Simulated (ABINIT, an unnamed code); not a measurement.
# Converging GW for K2NaAlH6 (Fm-3m) in ABINIT

Aim: raise bands and screening cutoff together for K2NaAlH6 (Fm-3m) and follow gap and time.

Calculated with ABINIT 10.8.3; LDA and many-body steps on it, plane waves.

**1. Starting point**

It takes space group Fm-3m (No. 225, cubic). The conventional cell has a = 8.028 Å, b = 8.028 Å, c = 8.028 Å, α = 90.00°, β = 90.00°, γ = 90.00°. Nearest to K lie 12 H at 2.85 Å. Na has 6 H at 2.25 Å nearest. Nearest to Al lie 6 H at 1.76 Å. Nearest to H lie 1 Al at 1.76 Å and 1 Na at 2.25 Å and 4 H at 2.49 Å and 4 K at 2.85 Å. Farther neighbours are not listed.

The cell and positions are those that the Materials Project relaxed with its own functionals (PBE, PBE+U or r2SCAN), kept fixed.

**2. Empty states on the mesh, 2×2×2 mesh, 250 bands**

This step: ABINIT 10.8.3; DFT, LDA, plane waves, norm-conserving pseudopotentials.

The sums over transitions need many empty states on a uniform mesh; this step solves for them.

Input file run.abi:

```
acell 3*1.0 Angstrom
rprim 
  0.000000000000 4.014033150000 4.014033150000
  4.014033150000 0.000000000000 4.014033150000
  4.014033150000 4.014033150000 0.000000000000
ntypat 4
znucl 19 11 13 1
natom 10
typat 1 1 2 3 4 4 4 4 4 4
xred 
  0.250000000000 0.250000000000 0.250000000000
  0.750000000000 0.750000000000 0.750000000000
  0.500000000000 0.500000000000 0.500000000000
  0.000000000000 0.000000000000 0.000000000000
  0.219525020000 0.780474980000 0.219525020000
  0.219525020000 0.780474980000 0.780474980000
  0.780474980000 0.219525020000 0.780474980000
  0.780474980000 0.219525020000 0.219525020000
  0.780474980000 0.780474980000 0.219525020000
  0.219525020000 0.219525020000 0.780474980000
pp_dirpath "pseudos"
pseudos "K.upf, Na.upf, Al.upf, H.upf"
ecut 38
ngkpt 2 2 2
nshiftk 1
shiftk 0 0 0
kptopt 1
chksymbreak 0
iscf -2
irdden 1
istwfk *1
nband 250
nbdbuf 22
tolwfr 1e-09
nstep 60
prtvol 0
indata_prefix "in"
outdata_prefix "out"
tmpdata_prefix "tmp"
```

Launch:

```
> OMP_NUM_THREADS=1 mpirun -n 4 abinit run.abi > log
```

Numbers of over 12 decimals in the logs are rounded to 6 here.

The log of the run:

```text
.Version 10.8.3 of ABINIT. v10.8.2 released Aug 2026.

 Symmetries : space group Fm -3 m (#225); Bravais cF (face-center cubic)
[... echo of the input left out ...]
== DATASET  1 ==================================================================
-   mpi_nproc: 4, omp_nthreads: 1 (-1 if OMP is not activated)
-    --> not optimal distribution: autoparal keyword recommended in input file <--

--- !DatasetInfo
iteration_state: {dtset: 1, }
dimensions: {natom: 10, nkpt: 3, mband: 250, nsppol: 1, nspinor: 1, nspden: 1, mpw: 9841, }
cutoff_energies: {ecut:  38.0, pawecutdg:  -1.0, }
[...]
2.81201    2.81201    2.82354    2.82354    2.84564    2.84564    2.84564    2.84590
   2.84590    2.85235    2.85235    2.85235    2.88862    2.88870    2.88893    2.88907
   2.88935    2.89324
 prteigrs : prtvol=0 or 1, do not print more k-points.

== END DATASET(S) ==============================================================
================================================================================

 -outvars: echo values of variables after computation  --------
            nband         250
             nkpt           3
          spgroup         225
 [... the other variables as echoed above ...]

 Calculation completed.
```

It took 2 min on 4 MPI ranks of Arm Neoverse V2, shared host; peak memory 0.5 GiB.

This step gave:

```yaml
gap: 2.023 eV
k_of_the_valence_top: 0.5, 0.5, 0
k_of_the_conduction_bottom: 0, 0, 0
least_direct_gap: 2.510 eV
k_points_computed: 3
lowest_point_of_the_top_converged_band_above_the_valence_top: 72.1956 eV
```

On this mesh the gap is 2.023 eV.

The density comes from a self-consistent run that is not shown.

**3. Screening, 2×2×2 mesh, 44 bands, screening to 62.6 eV**

The RPA dielectric matrix is built and inverted for each q.

This step: RPA screening on LDA, plane waves, norm-conserving pseudopotentials.

Edit run.abi of step 2 so:

```diff
@@ -28,10 +28,11 @@
 chksymbreak 0
-iscf -2
-irdden 1
 istwfk *1
-nband 250
-nbdbuf 22
-tolwfr 1e-09
-nstep 60
-prtvol 0
+occopt 1
+irdwfk 1
+optdriver 3
+nband 44
+ecuteps 2.3
+inclvkb 2
+awtr 1
+symchi 1
 indata_prefix "in"
```

The log of the run:

```text
.Version 10.8.3 of ABINIT. v10.8.2 released Aug 2026.

 Symmetries : space group Fm -3 m (#225); Bravais cF (face-center cubic)
[... echo of the input left out ...]
== DATASET  1 ==================================================================
-   mpi_nproc: 4, omp_nthreads: 1 (-1 if OMP is not activated)

--- !DatasetInfo
iteration_state: {dtset: 1, }
dimensions: {natom: 10, nkpt: 3, mband: 44, nsppol: 1, nspinor: 1, nspden: 1, mpw: 9841, }
cutoff_energies: {ecut:  38.0, pawecutdg:  -1.0, }
electrons: {nelect:   3.60000000E+01, charge:   0.00000000E+00, occopt:   1.00000000E+00, tsmear:   1.00000000E-02, }

 SCREENING: Calculation of the susceptibility and dielectric matrices

 Based on a program developped by R.W. Godby, V. Olevano, G. Onida, and L. Reining.
 Incorporated in ABINIT by V. Olevano, G.-M. Rignanese, and M. Torrent.
.Using double precision arithmetic ; gwpc =  8

[... cell and pseudopotentials left out ...]
--------------------------------------------------------------------------------

 ==== K-mesh for the wavefunctions ====
 Number of points in the irreducible wedge :     3
[... list of points left out ...]
 Together with 48 symmetry operations and time-reversal symmetry
 yields     8 points in the full Brillouin Zone.

 ==== Q-mesh for the screening function ====
 Number of points in the irreducible wedge :     3
[... list of points left out ...]
 Together with 48 symmetry operations and time-reversal symmetry
 yields     8 points in the full Brillouin Zone.

 setmesh: FFT mesh size selected  =    40x   40x   40
          total number of points  =        64000

 vcoul_init : cutoff-mode = AUXILIARY_FUNCTION
 q-points for optical limit:   1
     1)      0.000010    0.000020    0.000030

- screening: taking advantage of time-reversal symmetry
- Maximum band index for partially occupied states nbvw = 18
- Remaining bands to be divided among processors   nbcw = 26
- Number of bands treated by each node ~6

 Number of electrons calculated from density =   36.0000; Expected =   36.0000
 average of density, n =  0.041241
 r_s =    1.7955
 omega_plasma =   19.5894 [eV]

 calculating chi0 at frequencies [eV] :
  1    0.000000E+00    0.000000E+00
  2    0.000000E+00    1.958944E+01

--------------------------------------------------------------------------------
  q-point number  1        q = ( 0.000000, 0.000000, 0.000000) [r.l.u.]
--------------------------------------------------------------------------------
[... chi0 elements left out ...]
 For q-point:  0.000010 0.000020 0.000030
  dielectric constant =   3.7466
  dielectric constant without local fields =   4.2735

  Average fulfillment of the sum rule on Im[epsilon] for q-point    1 :     30.09  [%]
[... wings left out ...]
  q-point number  2        q = ( 0.500000, 0.000000, 0.000000) [r.l.u.]
--------------------------------------------------------------------------------
[... chi0 elements left out ...]
  Average fulfillment of the sum rule on Im[epsilon] for q-point    2 :     40.27  [%]

 [... 1 further q-points ...]
```

Wall time 6.6 s (4 MPI ranks); peak memory 0.89 GiB.

This step gave:

```
ε∞ with local fields, on this mesh, along the program's q direction : 3.747
the same without local fields                                       : 4.274
plasma frequency                                                    : 19.59 eV
plane waves in the screening matrix                                 : 137
```

Local fields lower ε∞ by 12 %. On a Γ-centred mesh this coarse the value itself is usually too large, while a short band sum pulls it down.

**4. 44 bands, 62.6 eV**

The self-energy is evaluated for the states that the input lists, and the levels follow from it, in one-shot runs by the linearised quasiparticle equation.

This step: G0W0 on LDA, plane waves, norm-conserving pseudopotentials.

Edit run.abi of step 3 so:

```diff
@@ -31,8 +31,17 @@
 irdwfk 1
-optdriver 3
+optdriver 4
 nband 44
+gwcalctyp 0
+ecutsigx 38
+symsigma 1
+nkptgw 2
+kptgw 
+  0.5000000000 0.5000000000 0.0000000000
+  0.0000000000 0.0000000000 0.0000000000
+bdgw 
+  17 21
+  17 22
 ecuteps 2.3
-inclvkb 2
-awtr 1
-symchi 1
+irdscr 1
+ppmodel 1
 indata_prefix "in"
```

The log of the run:

```text
.Version 10.8.3 of ABINIT. v10.8.2 released Aug 2026.

 Symmetries : space group Fm -3 m (#225); Bravais cF (face-center cubic)
[... echo of the input left out ...]
== DATASET  1 ==================================================================
-   mpi_nproc: 4, omp_nthreads: 1 (-1 if OMP is not activated)

--- !DatasetInfo
iteration_state: {dtset: 1, }
dimensions: {natom: 10, nkpt: 3, mband: 44, nsppol: 1, nspinor: 1, nspden: 1, mpw: 9841, }
cutoff_energies: {ecut:  38.0, pawecutdg:  -1.0, }
electrons: {nelect:   3.60000000E+01, charge:   0.00000000E+00, occopt:   1.00000000E+00, tsmear:   1.00000000E-02, }

 SIGMA: Calculation of the GW corrections

 Based on a program developped by R.W. Godby, V. Olevano, G. Onida, and L. Reining.
 Incorporated in ABINIT by V. Olevano, G.-M. Rignanese, and M. Torrent.
.Using double precision arithmetic ; gwpc =  8

[... cell and pseudopotentials left out ...]
--------------------------------------------------------------------------------

 ==== K-mesh for the wavefunctions ====
 Number of points in the irreducible wedge :     3
[... list of points left out ...]
 Together with 48 symmetry operations and time-reversal symmetry
 yields     8 points in the full Brillouin Zone.

 ==== Q-mesh for screening function ====
 Number of points in the irreducible wedge :     3
[... list of points left out ...]
 Together with 48 symmetry operations and time-reversal symmetry
 yields     8 points in the full Brillouin Zone.

 vcoul_init : cutoff-mode = AUXILIARY_FUNCTION
 q-points for optical limit:   1
     1)      0.000010    0.000020    0.000030
 setmesh: FFT mesh size selected  =    60x   60x   60
          total number of points  =       216000

 Number of electrons calculated from density =   36.0000; Expected =   36.0000
 average of density, n =  0.041241
 r_s =    1.7955
 omega_plasma =   19.5894 [eV]

 === KS Band Gaps ===
  >>>> For spin  1
   Minimum direct gap =   2.5103 [eV], located at k-point      :   0.0000  0.0000  0.0000
   Fundamental gap    =   2.0231 [eV], Top of valence bands at :   0.5000  0.5000  0.0000
                                       Bottom of conduction at :   0.0000  0.0000  0.0000
 SIGMA fundamental parameters:
 PLASMON POLE MODEL  1
 number of plane-waves for SigmaX                 9841
 number of plane-waves for SigmaC and W            137
 number of plane-waves for wavefunctions          9841
 number of bands                                    44
 number of independent spin polarizations            1
 number of spinorial components                      1
 number of k-points in IBZ                           3
 number of q-points in IBZ                           3
 number of symmetry operations                      48
 number of k-points in BZ                            8
 number of q-points in BZ                            8
 number of frequencies for dSigma/dE                 9
 frequency step for dSigma/dE [eV]                0.25
 number of omega for Sigma on real axis              0
 max omega for Sigma on real axis  [eV]           0.00
 zcut for avoiding poles [eV]                     0.10

 EPSILON^-1 parameters (SCR file):
 dimension of the eps^-1 matrix on file            137
 dimension of the eps^-1 matrix used               137
 number of plane-waves for wavefunctions          9841
 number of bands                                    44
 number of q-points in IBZ                           3
 number of frequencies                               2
 number of real frequencies                          1
 number of imag frequencies                          1

 matrix elements of self-energy operator (all in [eV])

 Perturbative Calculation

--- !SelfEnergy_ee
iteration_state: {dtset: 1, }
kpoint     : [   0.500,    0.500,    0.000, ]
spin       : 1
KS_gap     :    3.228
QP_gap     :    5.527
Delta_QP_KS:    2.299
data: !SigmaeeData |
     Band     E0 <VxcDFT>   SigX SigC(E0)      Z dSigC/dE  Sig(E)    E-E0       E
       17  -0.040 -10.253 -13.342   2.468   0.802  -0.247 -10.751  -0.498  -0.538
       18   1.874 -11.170 -14.166   2.541   0.811  -0.233 -11.539  -0.369   1.505
       19   5.103  -8.263  -3.503  -2.482   0.847  -0.180  -6.332   1.930   7.033
       20   7.206  -9.407  -4.181  -2.499   0.840  -0.190  -7.115   2.292   9.498
       21   7.206  -9.407  -4.181  -2.499   0.840  -0.190  -7.115   2.292   9.498

--- !SelfEnergy_ee
iteration_state: {dtset: 1, }
kpoint     : [   0.000,    0.000,    0.000, ]
spin       : 1
KS_gap     :    2.510
QP_gap     :    4.661
Delta_QP_KS:    2.150
data: !SigmaeeData |
     Band     E0 <VxcDFT>   SigX SigC(E0)      Z dSigC/dE  Sig(E)    E-E0       E
       17   1.387 -10.771 -13.695   2.483   0.810  -0.234 -11.128  -0.357   1.030
       18   1.387 -10.771 -13.695   2.483   0.810  -0.234 -11.128  -0.357   1.030
       19   3.897  -8.623  -4.189  -2.302   0.841  -0.189  -6.830   1.793   5.691
       20   7.209  -8.631  -3.820  -2.493   0.842  -0.188  -6.679   1.952   9.161
       21   7.209  -8.631  -3.820  -2.493   0.842  -0.188  -6.679   1.952   9.161
       22   7.209  -8.631  -3.820  -2.493   0.842  -0.188  -6.679   1.952   9.161

== END DATASET(S) ==============================================================
================================================================================

 -outvars: echo values of variables after computation  --------
           etotal      0.0000000000E+00
            nband          44
             nkpt           3
          spgroup         225
 [... the other variables as echoed above ...]

 Calculation completed.
```

Wall time 4.5 s (4 MPI ranks); peak memory 0.88 GiB.

Numbers from this step:

| Item | Value |
| --- | --- |
| G0W0 gap on the points computed | 4.186 eV |
| starting gap on the mesh | 2.023 eV |
| k of the valence top | 0.5, 0.5, 0 |
| k of the conduction bottom | 0, 0, 0 |
| Z at the valence top | 0.811 |
| Z at the conduction bottom | 0.841 |
| least direct G0W0 gap on the computed points | 4.661 eV |

The gap on the mesh goes from 2.02 eV to 4.19 eV, a correction of +2.16 eV.

**5. Screening, 2×2×2 mesh, 103 bands, screening to 114.3 eV**

This step: RPA screening on LDA, plane waves, norm-conserving pseudopotentials.

Edit run.abi of step 4 so:

```diff
@@ -31,17 +31,8 @@
 irdwfk 1
-optdriver 4
-nband 44
-gwcalctyp 0
-ecutsigx 38
-symsigma 1
-nkptgw 2
-kptgw 
-  0.5000000000 0.5000000000 0.0000000000
-  0.0000000000 0.0000000000 0.0000000000
-bdgw 
-  17 21
-  17 22
-ecuteps 2.3
-irdscr 1
-ppmodel 1
+optdriver 3
+nband 103
+ecuteps 4.2
+inclvkb 2
+awtr 1
+symchi 1
 indata_prefix "in"
```

The log of the run:

```text
.Version 10.8.3 of ABINIT. v10.8.2 released Aug 2026.

 Symmetries : space group Fm -3 m (#225); Bravais cF (face-center cubic)
[... echo of the input left out ...]
== DATASET  1 ==================================================================
-   mpi_nproc: 4, omp_nthreads: 1 (-1 if OMP is not activated)

--- !DatasetInfo
iteration_state: {dtset: 1, }
dimensions: {natom: 10, nkpt: 3, mband: 103, nsppol: 1, nspinor: 1, nspden: 1, mpw: 9841, }
cutoff_energies: {ecut:  38.0, pawecutdg:  -1.0, }
electrons: {nelect:   3.60000000E+01, charge:   0.00000000E+00, occopt:   1.00000000E+00, tsmear:   1.00000000E-02, }

 SCREENING: Calculation of the susceptibility and dielectric matrices

 Based on a program developped by R.W. Godby, V. Olevano, G. Onida, and L. Reining.
 Incorporated in ABINIT by V. Olevano, G.-M. Rignanese, and M. Torrent.
.Using double precision arithmetic ; gwpc =  8

[... cell and pseudopotentials left out ...]
--------------------------------------------------------------------------------

 ==== K-mesh for the wavefunctions ====
 Number of points in the irreducible wedge :     3
[... list of points left out ...]
 Together with 48 symmetry operations and time-reversal symmetry
 yields     8 points in the full Brillouin Zone.

 ==== Q-mesh for the screening function ====
 Number of points in the irreducible wedge :     3
[... list of points left out ...]
 Together with 48 symmetry operations and time-reversal symmetry
 yields     8 points in the full Brillouin Zone.

 setmesh: FFT mesh size selected  =    40x   40x   40
          total number of points  =        64000

 vcoul_init : cutoff-mode = AUXILIARY_FUNCTION
 q-points for optical limit:   1
     1)      0.000010    0.000020    0.000030

- screening: taking advantage of time-reversal symmetry
- Maximum band index for partially occupied states nbvw = 18
- Remaining bands to be divided among processors   nbcw = 85
- Number of bands treated by each node ~21

 Number of electrons calculated from density =   36.0000; Expected =   36.0000
 average of density, n =  0.041241
 r_s =    1.7955
 omega_plasma =   19.5894 [eV]

 calculating chi0 at frequencies [eV] :
  1    0.000000E+00    0.000000E+00
  2    0.000000E+00    1.958944E+01

--------------------------------------------------------------------------------
  q-point number  1        q = ( 0.000000, 0.000000, 0.000000) [r.l.u.]
--------------------------------------------------------------------------------
[... chi0 elements left out ...]
 For q-point:  0.000010 0.000020 0.000030
  dielectric constant =   3.7718
  dielectric constant without local fields =   4.3133

  Average fulfillment of the sum rule on Im[epsilon] for q-point    1 :     53.10  [%]
[... wings left out ...]
  q-point number  2        q = ( 0.500000, 0.000000, 0.000000) [r.l.u.]
--------------------------------------------------------------------------------
[... chi0 elements left out ...]
  Average fulfillment of the sum rule on Im[epsilon] for q-point    2 :     58.44  [%]

 [... 1 further q-points ...]
```

It took 14 s on 4 MPI ranks; peak memory 1.4 GiB; 56 s of CPU time.

This step gave:

| Item | Value |
| --- | --- |
| ε∞ with local fields, on this mesh, along the program's q direction | 3.772 |
| the same without local fields | 4.313 |
| plasma frequency | 19.59 eV |
| plane waves in the screening matrix | 339 |

(Part 1 of 2 ends here.)

[Paths, hosts, dates, memory and timing lines, banners, echoed tables and standing remarks are left out of the program output.]

[Logs are printed without paths, hosts, clocks, repeated set-up lines and the standing remarks that a program may print on its own settings, such as how far it seeks lower states.]

[Runs of the session that timed out or met a known fault of the program may be left out.]

[Hosts, paths, dates, database ids (printed as entryN), source tags and the programs' standing remarks are cut or masked in the printed files.]

[G0W0 gaps are taken among the corrected bands and points alone; a level outside them can change the order at an edge.]

[Where the unnamed code stands beside ABINIT at settings called matched, ABINIT's density can come from a denser mesh and the files from another edition; pairs whose starting gaps differed by over 0.03 eV were left out, so agreement reads better than it is.]
